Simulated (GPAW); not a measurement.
# Dielectric function and optical constants of GaN

Wanted: where GaN starts to absorb, how strongly, and its refractive index. The cell comes from an older database entry, whose edges can differ from later determinations, mostly by under a per cent.

Main program and level: GPAW 26.7.0; DFT, PBE, plane-wave PAW (GPAW data sets), scalar-relativistic, RPA, optical limit.

Report form: the programs' logs are mostly left out.

The database entry behind the starting cell differs from later determinations by our own check (about 0.3 % short, ideal inner coordinate), so it need not match the best structure at ambient conditions.

## Step 1: Starting point

It takes space group P6_3mc (No. 186, hexagonal). The conventional cell has a = 3.180 Å, b = 3.180 Å, c = 5.166 Å, α = 90.00°, β = 90.00°, γ = 120.00°. Nearest to Ga lie 4 N at 1.94 to 1.95 Å. N has 4 Ga at 1.94 to 1.95 Å nearest. Farther neighbours and most contacts between anions are not listed.

## Step 2: Ground state

First the ground state: is it a metal or has it a gap?

This step: DFT, PBE, plane-wave PAW (GPAW data sets), scalar-relativistic, ground state (GPAW 26.7.0).

File gs.py:

```python
from ase import Atoms
from ase.dft.bandgap import bandgap
from gpaw import GPAW, PW, FermiDirac

atoms = Atoms(['Ga', 'Ga', 'N', 'N'],
              cell=[[3.180000000000, 0.000000000000, 0.000000000000],
                    [-1.590000000000, 2.753960784000, 0.000000000000],
                    [0.000000000000, 0.000000000000, 5.166000000000]],
              scaled_positions=[[0.666666666700, 0.333333333300, 0.500000000000],
                                [0.333333333300, 0.666666666700, 0.000000000000],
                                [0.666666666700, 0.333333333300, 0.875000000000],
                                [0.333333333300, 0.666666666700, 0.375000000000]],
              pbc=[True, True, True])
atoms.calc = GPAW(mode=PW(500), xc='PBE', kpts={'size': (12, 12, 5), 'gamma': True},
                  occupations=FermiDirac(0.05), maxiter=150, txt='gs.txt')
print('energy (eV)', atoms.get_potential_energy())
print('Fermi level (eV)', atoms.calc.get_fermi_level())
print('valence electrons', atoms.calc.get_number_of_electrons())
print('gap (eV)', bandgap(atoms.calc, output=None)[0])
print('direct gap (eV)', bandgap(atoms.calc, direct=True, output=None)[0])
atoms.calc.write('gs.gpw')
```

Command:

```sh
$ OMP_NUM_THREADS=1 python gs.py
```

Wall time 26 s (1 thread of Arm Neoverse V1, shared host); peak memory 0.17 GiB.

Read-outs, printed or worked out from the files:

```
energy                 : -22.96 eV
Fermi energy           : 7.563 eV
gap on the k-mesh      : 1.943 eV
direct gap on the mesh : 1.943 eV
electrons              : 16
```

There is a gap, 1.94 eV on this mesh (points off the mesh can give less), so no carriers' term is needed.

## Step 3: Bands for the response

The response needs many more empty bands than the density does.

This step: DFT, PBE, plane-wave PAW (GPAW data sets), scalar-relativistic, bands at fixed density (GPAW 26.7.0).

File nscf.py:

```python
from ase.dft.bandgap import bandgap
from gpaw import GPAW, FermiDirac

calc = GPAW('gs.gpw').fixed_density(kpts={'size': (15, 15, 8), 'gamma': True}, nbands=53, convergence={'bands': 47},
                                    occupations=FermiDirac(0.001), txt='nscf.txt')
print('gap (eV)', bandgap(calc, output=None)[0])
print('direct gap (eV)', bandgap(calc, direct=True, output=None)[0])
print('top band over the Fermi level (eV)', min(calc.get_eigenvalues(kpt=k)[46] for k in range(len(calc.get_ibz_k_points()))) - calc.get_fermi_level())
calc.write('full.gpw', mode='all')
```

Command:

```sh
$ OMP_NUM_THREADS=1 python nscf.py
```

It took 4.4 min on 1 thread; peak memory 0.39 GiB.

## Step 4: Dielectric function, RPA

Transitions between filled and empty bands, summed over the zone, give the optical response, so mesh, band count and broadening shape it.

The induced potential is part of this response.

This step: DFT, PBE, plane-wave PAW (GPAW data sets), scalar-relativistic, RPA, optical limit (GPAW 26.7.0).

File df.py:

```python
from gpaw.response.df import DielectricFunction

df = DielectricFunction('full.gpw', frequencies={'type': 'nonlinear', 'domega0': 0.03, 'omega2': 8},
                        ecut=60,
                        eta=0.2,
                        nbands=47,
                        txt='df.txt')
for direction in ['x', 'z']:
    df.get_dielectric_function(xc='RPA', direction=direction, filename=f'df_{direction}.csv')
```

Command:

```sh
$ OMP_NUM_THREADS=1 python df.py
```

Run time: 31 s. Hardware: 1 thread; peak memory 0.26 GiB.

Read-outs, printed or worked out from the files:

| Property | Result |
| --- | --- |
| electronic dielectric constant ε∞, mean over x, y and z (by symmetry where fewer were run) | 5.562 |
| main peak of Im epsilon, first axis | 8.139 eV |
| centre of weight of the strongest loss peak in the window | 21.48 eV |

Some rows of df_x.csv (energy; Re and Im without local fields; Re and Im with them):

```text
0.000000, 5.784144, -0.000000, 5.506208, 0.000000
0.651243, 5.848546, 0.041789, 5.568800, 0.040671
1.347938, 6.102965, 0.123643, 5.817176, 0.121302
2.095014, 6.527903, 0.548452, 6.228669, 0.545061
2.898142, 6.329434, 1.454876, 6.010947, 1.458466
3.763875, 6.389850, 1.536956, 6.014883, 1.534440
4.699832, 7.362164, 2.077948, 6.890569, 2.026837
5.714917, 7.830704, 5.676116, 7.358025, 5.415049
6.819608, 4.814566, 6.704564, 4.276710, 6.362947
8.026317, 2.905069, 7.527001, 2.529303, 6.725694
9.349861, 1.195613, 5.917223, 0.893158, 4.904549
10.808071, 1.240474, 5.487468, 1.336610, 3.918326
12.422601, -2.689705, 3.761224, -1.515631, 4.234056
14.220012, -1.592523, 1.803188, -1.299633, 2.090004
16.233242, -0.914646, 0.900927, -0.843435, 1.028332
18.503643, -0.340560, 0.495247, -0.297220, 0.540442
21.083856, 0.023182, 0.341724, 0.041099, 0.367523
24.041937, 0.296602, 0.221836, 0.309062, 0.216367
27.467452, 0.428864, 0.192084, 0.451539, 0.181173
31.480701, 0.555414, 0.188570, 0.652170, 0.184202
```

Values under the direct gap are tails of Lorentzian lines. The Im ε by photon energy; read off at these points:

| photon energy (eV) | E ∥ x | E ∥ z |
| --- | --- | --- |
| 0.0 | 0 | 0 |
| 1.0 | 0.0709 | 0.0724 |
| 2.0 | 0.527 | 0.541 |
| 3.0 | 1.32 | 1.43 |
| 4.0 | 1.65 | 1.83 |
| 5.0 | 2.84 | 3.28 |
| 6.0 | 5.81 | 8.05 |
| 6.3 | 6.13 | 8.21 |
| 7.0 | 6.52 | 7.07 |
| 8.0 | 6.65 | 5.83 |
| 8.1 | 6.85 | 5.68 |
| 9.0 | 4.74 | 3.86 |
| 9.7 | 5.09 | 3.88 |
| 10.0 | 4.30 | 3.83 |
| 11.0 | 4.39 | 5.73 |
| 11.6 | 4.99 | 6.30 |
| 11.7 | 5.00 | 6.45 |
| 12.0 | 4.72 | 5.37 |
| 13.0 | 2.97 | 2.54 |
| 14.0 | 2.18 | 1.82 |
| 15.0 | 1.55 | 1.70 |
| 16.0 | 1.09 | 1.18 |
| 17.0 | 0.925 | 0.808 |
| 18.0 | 0.560 | 0.528 |
| 19.0 | 0.506 | 0.471 |
| 20.0 | 0.429 | 0.487 |
| 21.0 | 0.374 | 0.384 |
| 22.0 | 0.322 | 0.362 |
| 23.0 | 0.270 | 0.334 |
| 24.0 | 0.218 | 0.250 |
| 25.0 | 0.229 | 0.183 |
| 26.0 | 0.231 | 0.135 |
| 27.0 | 0.209 | 0.120 |
| 28.0 | 0.157 | 0.125 |
| 29.0 | 0.114 | 0.135 |
| 30.0 | 0.152 | 0.163 |
| 31.0 | 0.172 | 0.221 |
| 32.0 | 0.186 | 0.215 |
| 33.0 | 0.161 | 0.162 |
| 34.0 | 0.151 | 0.175 |
| 35.0 | 0.166 | 0.149 |
| 36.0 | 0.155 | 0.161 |

Table of Re ε by photon energy:

| photon energy (eV) | E ∥ x | E ∥ z |
| --- | --- | --- |
| 0 | 5.51 | 5.67 |
| 2 | 6.17 | 6.46 |
| 4 | 6.48 | 6.77 |
| 6 | 6.00 | 6.37 |
| 8 | 2.62 | 0.898 |
| 10 | -0.135 | 1.24 |
| 12 | -0.696 | -2.06 |
| 14 | -1.22 | -1.19 |
| 16 | -0.901 | -1.02 |
| 18 | -0.448 | -0.432 |
| 20 | -0.0676 | -0.0689 |
| 22 | 0.114 | 0.121 |
| 24 | 0.304 | 0.212 |
| 26 | 0.423 | 0.381 |
| 28 | 0.470 | 0.539 |
| 30 | 0.620 | 0.644 |
| 32 | 0.646 | 0.606 |
| 34 | 0.680 | 0.648 |
| 36 | 0.707 | 0.707 |

Reflectivity at normal incidence against photon energy; read off at these points:

| photon energy (eV) | E ∥ x (%) | E ∥ z (%) |
| --- | --- | --- |
| 0.0 | 16.2 | 16.7 |
| 1.0 | 16.7 | 17.2 |
| 2.0 | 18.2 | 19.1 |
| 3.0 | 18.3 | 19.8 |
| 4.0 | 19.9 | 20.8 |
| 5.0 | 23.1 | 24.7 |
| 6.0 | 27.2 | 32.3 |
| 7.0 | 28.4 | 30.7 |
| 8.0 | 29.7 | 30.3 |
| 8.4 | 32.2 | 29.2 |
| 9.0 | 25.3 | 22.4 |
| 10.0 | 29.5 | 21.5 |
| 11.0 | 24.1 | 28.1 |
| 12.0 | 33.8 | 42.6 |
| 12.7 | 40.5 | 46.9 |
| 13.0 | 40.1 | 44.1 |
| 13.3 | 41.0 | 43.4 |
| 14.0 | 37.3 | 38.6 |
| 15.0 | 40.7 | 35.9 |
| 15.8 | 41.2 | 42.2 |
| 16.0 | 40.8 | 42.2 |
| 16.4 | 40.5 | 45.2 |
| 17.0 | 37.7 | 41.7 |
| 17.7 | 42.0 | 43.2 |
| 18.0 | 40.1 | 40.8 |
| 19.0 | 32.3 | 29.5 |
| 20.0 | 25.2 | 23.7 |
| 21.0 | 20.6 | 21.2 |
| 22.0 | 16.8 | 15.9 |
| 23.0 | 11.9 | 11.3 |
| 24.0 | 8.24 | 12.2 |
| 25.0 | 5.49 | 9.05 |
| 26.0 | 4.84 | 5.70 |
| 27.0 | 4.51 | 3.40 |
| 28.0 | 3.67 | 2.48 |
| 29.0 | 2.29 | 1.67 |
| 30.0 | 1.61 | 1.42 |
| 31.0 | 1.36 | 1.39 |
| 32.0 | 1.47 | 1.94 |
| 33.0 | 1.40 | 1.52 |
| 34.0 | 1.11 | 1.42 |
| 35.0 | 1.10 | 1.18 |
| 36.0 | 0.944 | 0.958 |

Table of refractive index n and extinction k by photon energy:

| photon energy (eV) | n, E ∥ x | k, E ∥ x | n, E ∥ z | k, E ∥ z |
| --- | --- | --- | --- | --- |
| 0 | 2.35 | 0 | 2.38 | 0 |
| 2 | 2.49 | 0.106 | 2.54 | 0.106 |
| 4 | 2.57 | 0.321 | 2.63 | 0.348 |
| 6 | 2.68 | 1.08 | 2.88 | 1.40 |
| 8 | 2.21 | 1.50 | 1.84 | 1.58 |
| 10 | 1.44 | 1.49 | 1.62 | 1.18 |
| 12 | 1.43 | 1.65 | 1.36 | 1.98 |
| 14 | 0.799 | 1.36 | 0.701 | 1.29 |
| 16 | 0.507 | 1.08 | 0.520 | 1.14 |
| 18 | 0.367 | 0.763 | 0.354 | 0.747 |
| 20 | 0.428 | 0.501 | 0.460 | 0.530 |
| 22 | 0.478 | 0.337 | 0.501 | 0.361 |
| 24 | 0.583 | 0.187 | 0.520 | 0.240 |
| 26 | 0.673 | 0.172 | 0.626 | 0.108 |
| 28 | 0.695 | 0.113 | 0.739 | 0.0843 |
| 30 | 0.793 | 0.0959 | 0.809 | 0.101 |
| 32 | 0.812 | 0.115 | 0.790 | 0.136 |
| 34 | 0.829 | 0.0908 | 0.812 | 0.108 |
| 36 | 0.846 | 0.0917 | 0.846 | 0.0950 |

Values under the direct gap are tails of Lorentzian lines. Loss function −Im 1/ε at q → 0 against energy loss; read off at these points:

| energy loss (eV) | E ∥ x | E ∥ z |
| --- | --- | --- |
| 0.0 | 0 | 0 |
| 2.0 | 0.0138 | 0.0129 |
| 4.0 | 0.0368 | 0.0371 |
| 6.0 | 0.0833 | 0.0765 |
| 8.0 | 0.130 | 0.168 |
| 10.0 | 0.233 | 0.236 |
| 12.0 | 0.207 | 0.162 |
| 14.0 | 0.349 | 0.386 |
| 16.0 | 0.545 | 0.486 |
| 18.0 | 1.09 | 1.14 |
| 20.0 | 2.27 | 2.01 |
| 21.3 | 2.72 | 2.72 |
| 22.0 | 2.76 | 2.49 |
| 24.0 | 1.55 | 2.32 |
| 26.0 | 0.995 | 0.829 |
| 28.0 | 0.640 | 0.407 |
| 30.0 | 0.373 | 0.369 |
| 32.0 | 0.412 | 0.519 |
| 34.0 | 0.311 | 0.389 |
| 36.0 | 0.296 | 0.306 |

From ε follow the optical constants at some laser and lamp lines:

| wavelength (nm) | n x | k x | R (%) x | 1/α x | n z | k z | R (%) z | 1/α z |
| --- | --- | --- | --- | --- | --- | --- | --- | --- |
| 1550 | 2.37 | 0.011 | 16.5 | 11 µm | 2.40 | 0.011 | 17.0 | 11 µm |
| 1064 | 2.39 | 0.019 | 16.9 | 4.5 µm | 2.43 | 0.019 | 17.4 | 4.5 µm |
| 800 | 2.44 | 0.037 | 17.5 | 1.7 µm | 2.48 | 0.034 | 18.0 | 1.9 µm |
| 405 | 2.47 | 0.257 | 18.3 | 125 nm | 2.57 | 0.287 | 19.9 | 112 nm |
| 365 | 2.51 | 0.323 | 19.3 | 90 nm | 2.59 | 0.365 | 20.4 | 80 nm |
| 308 | 2.57 | 0.331 | 20.1 | 74 nm | 2.63 | 0.359 | 21.0 | 68 nm |
| 248 | 2.74 | 0.518 | 23.1 | 38 nm | 2.84 | 0.576 | 24.7 | 34 nm |

Below the direct gap, k and the depth come from the tails of the Lorentzian lines, not from transitions.

Rows near the edge hang on the gap, which this functional as a rule makes too small, and phonon-assisted absorption is left out.

At 1064 nm the birefringence n(z) − n(x) is +0.036: the crystal is uniaxial positive at this level.

## Step 5: What came out

```yaml
electronic_dielectric_constant_eps_infinity_mean_over_x_y_and_z_by_symmetry_where_fewer_were_run_rpa: 5.56
main_peak_of_im_epsilon_first_axis: 8.14 eV
centre_of_weight_of_the_strongest_loss_peak_in_the_window_first_axis: 21.5 eV
```

**Reading.** At this level (PBE, RPA) GaN has a mean ε∞ = 5.56 and n = 2.37 at 1550 nm (E ∥ x), and Im ε peaks at 8.1 eV (E ∥ x). On the mesh the gap is 1.94 eV and the least direct gap 1.94 eV. Local fields change the static value along x from 5.78 to 5.51 (-5 %). Distinct maxima of Im ε, read by a parabola through the highest points, lie at 7.07 eV (6.6), 8.14 eV (6.9), 9.68 eV (5.1) and 11.66 eV (5.0) for E ∥ x. The static values by axis are 5.51 (x), 5.67 (z). At 1064 nm the birefringence n(z) − n(x) is +0.036: the crystal is uniaxial positive at this level. Excitons and phonon-assisted transitions are missing; PBE gaps are as a rule too small, which pulls the onset down and ε∞ up. The sum runs over mesh points, so small or evenly spaced maxima can still be ripples of the mesh.

[Machine, clock and banner lines and Python warnings are left out of the logs.]

[Logs are printed without paths, hosts, clocks, repeated set-up lines and the standing remarks that a program may print on its own settings, such as how far it seeks lower states.]

[Hosts, paths, dates, database ids (printed as entryN), source tags and the programs' standing remarks are cut or masked in the printed files.]
